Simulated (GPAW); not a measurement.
# Cost against accuracy in the optics of AgBr, part 2 of 2

How far do the settings move the optical read-outs of AgBr? The cell comes from an older database entry, whose edges can differ from later determinations, mostly by under a per cent.

GPAW 26.7.0; DFT, PBE, plane-wave PAW (GPAW data sets), scalar-relativistic, RPA, optical limit.

So far. Step 7 (ALDA kernel): ε∞ goes from 5.76 to 5.87 and the main peak stays at 4.41 eV, at about the same cost with the bands' step included (this step alone took 11 s, against 7.6 s). Step 8 (Fewer bands): ε∞ goes from 5.76 to 5.64 and the main peak stays at 4.41 eV, at about the same cost with the bands' step included (this step alone took 5 s, against 7.6 s).

The database entry behind the starting cell differs from later determinations by our own check (about 0.6 % short of the room-temperature cell), so it need not match the best structure at ambient conditions.

## Step 9: Coarser mesh, 6×6×6

The spectrum is a sum over the zone, so the mesh is the first thing to converge.

This step: DFT, PBE, plane-wave PAW (GPAW data sets), scalar-relativistic, bands at fixed density (GPAW 26.7.0).

The input, nscf.py:

```python
from ase.dft.bandgap import bandgap
from gpaw import GPAW, FermiDirac

calc = GPAW('gs.gpw').fixed_density(kpts={'size': (6, 6, 6), 'gamma': True}, nbands=43, convergence={'bands': 37},
                                    occupations=FermiDirac(0.001), txt='nscf.txt')
print('gap (eV)', bandgap(calc, output=None)[0])
print('direct gap (eV)', bandgap(calc, direct=True, output=None)[0])
print('top band over the Fermi level (eV)', min(calc.get_eigenvalues(kpt=k)[36] for k in range(len(calc.get_ibz_k_points()))) - calc.get_fermi_level())
calc.write('full.gpw', mode='all')
```

Launch:

```console
$ OMP_NUM_THREADS=1 python nscf.py
```

Numbers of over 12 decimals in the logs are rounded to 6 here.

Output:

```text
Diagonalizing LCAO Hamiltonian
Converting LCAO to pw mode
convergence criteria:
- Maximum integral of absolute [eigenst]ate change: 4e-08 eV^2 / valence electron
maximum number of iterations: 150

SCF iterations
|iter     |      energy | eigst |  dens |
|iter:   1||             | +3.35 |       |
|iter:   2||             | +1.88 |       |
|iter:   3||             | +0.86 |       |
[...]
|iter:  14||             | -7.13 |       |
|iter:  15||             | -7.38 |       |
|iter:  16||             | -7.65c|       |
SCF steps: 16
  __  _  _
 | _ |_)|_||  |
 |__||  | ||/\| - 26.7.0

Versions:
  Python: 3.12.14
  ASE:    3.29.0
  Numpy:  2.5.5
  Scipy:  1.18.1
  Libxc:  7.0.0

Input parameters:
  mode=PW(ecut=450.000000),
  convergence={'bands': 37},
  gpts=array([20, 20, 20]),
  kpts=MonkhorstPack(size=(6, 6, 6), gamma=True),
  maxiter=150,
  nbands=43,
  occupations=Occupations(name='fermi-dirac', width=0.001, fixmagmom=False),
  parallel={},
  xc=XC(name='PBE')

--- standard output ---
gap (eV) 0.654655
direct gap (eV) 2.614624
top band over the Fermi level (eV) 31.970427
```

It took 17 s on 1 thread of Arm Neoverse V1, shared host; peak memory 0.15 GiB.

Against step 3 (now k-mesh 6×6×6), the gap on the k-mesh stays at 0.65 eV.

## Step 10: Dielectric function on the coarser mesh, 6×6×6

A change of the response mesh tests the sum over the zone.

This step: DFT, PBE, plane-wave PAW (GPAW data sets), scalar-relativistic, RPA, optical limit (GPAW 26.7.0).

The input, df.py:

```python
from gpaw.response.df import DielectricFunction

df = DielectricFunction('full.gpw', frequencies={'type': 'nonlinear', 'domega0': 0.03, 'omega2': 8},
                        ecut=50,
                        eta=0.2,
                        nbands=37,
                        txt='df.txt')
for direction in ['x']:
    df.get_dielectric_function(xc='RPA', direction=direction, filename=f'df_{direction}.csv')
```

Launch:

```console
$ OMP_NUM_THREADS=1 python df.py
```

Output:

```text
Using integrator: PointIntegrator
NonLinearFrequencyDescriptor(from 0.000 to 92.916 eV, 534 points)
Nonperiodic BCs:  [False False False]
Using integrator: PointIntegrator
NonLinearFrequencyDescriptor(from 0.000 to 92.916 eV, 534 points)
Nonperiodic BCs:  [False False False]

Calculating chi0 body with:
    Ground state adapter containing:
    Number of spins: 1
    Number of kpoints: 216
    Number of irreducible kpoints: 16
    Number of completely occupied states: 12
    Number of partially occupied states: 12

    Linear response parametrization:
    q_c: [0.0, 0.0, 0.0]
[...]
Calculating chi0 optical extensions with:
    Ground state adapter containing:
    Number of spins: 1
    Number of kpoints: 216
    Number of irreducible kpoints: 16
    Number of completely occupied states: 12
    Number of partially occupied states: 12

    Linear response parametrization:
    Number of frequency points: 534
    Planewave cutoff: 50.0
    Number of bands: 37
    Number of planewaves: 27
    Broadening (eta): 0.2
Integrating chi0 head and wings.

Symmetries of q_c:
    Direct symmetries (Uq -> q): 48
    Indirect symmetries (TUq -> q): 0
In total 48 allowed symmetries.

16 groups of equivalent kpoints. 92.592593% reduction.

Integral kind: spectral function wings
```

Wall time 4.4 s (1 thread); peak memory 0.23 GiB.

Read-outs, printed or worked out from the files:

| Quantity | Value |
| --- | --- |
| electronic dielectric constant ε∞, mean over x, y and z (by symmetry where fewer were run) | 5.915 |
| centre of weight of the strongest loss peak in the window | 18.73 eV |

The sum runs over mesh points 0.32 Å⁻¹ apart with no interpolation, so peaks are partly noise of the mesh, and static values can be far off.

The Im ε has structure finer than the step of the table below, so its rows give means over 1 eV, whole bins alone (the curve runs from 0 to 29.9 eV). Peaks (eV: height): base run 4.4: 9.69; dielectric function on the coarser mesh, 6×6×6 4.7: 9.95, 7.0: 5.14.

The runs together. Table of Im ε by photon energy; means over each step:

| photon energy (eV) | base run | dielectric function on the coarser mesh, 6×6×6 |
| --- | --- | --- |
| 1 | 0.0927 | 0.104 |
| 2 | 0.366 | 0.490 |
| 3 | 2.32 | 2.83 |
| 4 | 7.05 | 7.06 |
| 5 | 6.95 | 7.06 |
| 6 | 4.20 | 3.42 |
| 7 | 3.26 | 4.31 |
| 8 | 3.72 | 3.29 |
| 9 | 2.89 | 2.90 |
| 10 | 2.81 | 2.84 |
| 11 | 2.28 | 2.26 |
| 12 | 1.91 | 1.91 |
| 13 | 1.29 | 1.30 |
| 14 | 0.931 | 0.914 |
| 15 | 0.851 | 0.833 |
| 16 | 0.792 | 0.837 |
| 17 | 0.669 | 0.627 |
| 18 | 0.668 | 0.650 |
| 19 | 0.657 | 0.685 |
| 20 | 0.763 | 0.813 |
| 21 | 0.656 | 0.592 |
| 22 | 0.499 | 0.520 |
| 23 | 0.423 | 0.426 |
| 24 | 0.444 | 0.416 |
| 25 | 0.437 | 0.430 |
| 26 | 0.364 | 0.451 |
| 27 | 0.399 | 0.376 |
| 28 | 0.416 | 0.340 |
| 29 | 0.402 | 0.397 |

ε∞ goes from 5.76 to 5.91, in 42 % of the base run's time with the bands' step included (this step alone took 4.4 s, against 7.6 s).

## Step 11: Cost and result

Times include the step that made the bands; memory is that of the last step alone.

Times are for 1 thread of Arm Neoverse V1, shared host. Results by setting:

| no. | run | electronic dielectric constant ε∞, mean over x, y and z (by symmetry where fewer were run) | time | memory (GiB) |
| --- | --- | --- | --- | --- |
| 1 | dielectric function, RPA | 5.762 | 50 s | 0.24 |
| 2 | local-field cutoff, 20 eV | 5.762 | 51 s | 0.22 |
| 3 | bootstrap kernel with scissors of 2 eV | 5.290 | 51 s | 0.24 |
| 4 | ALDA kernel | 5.868 | 54 s | 0.51 |
| 5 | fewer bands | 5.638 | 48 s | 0.23 |
| 6 | dielectric function on the coarser mesh, 6×6×6 (k not converged) | 5.915 | 21 s | 0.23 |

## Step 12: What came out

```
electronic dielectric constant ε∞, mean over x, y and z (by symmetry where fewer were run) (RPA) : 5.76
main peak of Im epsilon, first axis                                                              : 4.41 eV
```

**Reading.** ε∞ moves most in “bootstrap kernel with scissors of 2 eV” (-8 %), “dielectric function on the coarser mesh, 6×6×6” (+3 %) and “fewer bands” (-2 %). It changes by under 1 % in “local-field cutoff, 20 eV”. On the mesh the gap is 0.65 eV and the least direct gap 2.61 eV, so on this mesh the band edges lie at different points. Across the runs of step 11 the electronic dielectric constant ε∞, mean over x, y and z (by symmetry where fewer were run) runs from 5.29 (bootstrap kernel with scissors of 2 eV) to 5.91 (dielectric function on the coarser mesh, 6×6×6 (k not converged)), while the wall time spans a factor of 2.5. In the base spectrum excitons and phonon-assisted transitions are missing; PBE gaps are as a rule too small, which pulls the onset down and ε∞ up. Long-range and bootstrap kernels model the attraction of electron and hole only roughly. The sum runs over mesh points, so small or evenly spaced maxima can still be ripples of the mesh. In this version of GPAW the matrix elements of the optical limit are incomplete, which can lower ε − 1 by up to a tenth where first-row anions or d states rule, and shift it by more in d metals.

[Machine, clock and banner lines and Python warnings are left out of the logs.]

[Logs are printed without paths, hosts, clocks, repeated set-up lines and the standing remarks that a program may print on its own settings, such as how far it seeks lower states.]

[Hosts, paths, dates, database ids (printed as entryN), source tags and the programs' standing remarks are cut or masked in the printed files.]
